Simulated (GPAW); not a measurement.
Records of electronic-structure calculations.

```json
{"subject": "A GW chain in GPAW: Li2O (Fm-3m)", "lattice_ang": [[-0.0, 2.305, 2.305], [2.305, 0.0, 2.305], [2.305, 2.305, -0.0]], "atoms": [["Li", 0.25, 0.25, 0.25], ["Li", 0.75, 0.75, 0.75], ["O", 0.0, 0.0, 0.0]], "method": "DFT, PBE, plane waves, PAW (and 1 further level or step)", "program": "GPAW 26.7.0", "settings_of_one_run": "cutoff 600 eV, GPAW PAW setups 1.2.1 data release, 6×6×6 k-mesh, nbands 87", "cost": "4 runs, 37 s in all on 4 MPI ranks of Arm Neoverse V2, shared host (the runs of this entry)", "notes": "The cell and positions come from the Crystallography Open Database and are kept as given unless a step says otherwise. Bands and cutoff are finite, so the gap is not at the basis limit. The miss can reach some tenths of an eV and take either sign; the mesh is an error of its own.", "results": {"pbe_gap": "4.99 eV, indirect", "g0w0_gap_on_the_mesh": "7.17 eV", "gw_settings": "6×6×6 mesh, 77 bands, screening to 125 eV, Godby-Needs plasmon pole", "known_limits": "not at the basis limit"}}
```

[Paths, hosts, dates, memory and timing lines, banners, echoed tables and standing remarks are left out of the program output.]

[Logs are printed without paths, hosts, clocks, repeated set-up lines and the standing remarks that a program may print on its own settings, such as how far it seeks lower states.]

[Runs of the session that timed out or met a known fault of the program may be left out.]

[Hosts, paths, dates, database ids (printed as entryN), source tags and the programs' standing remarks are cut or masked in the printed files.]
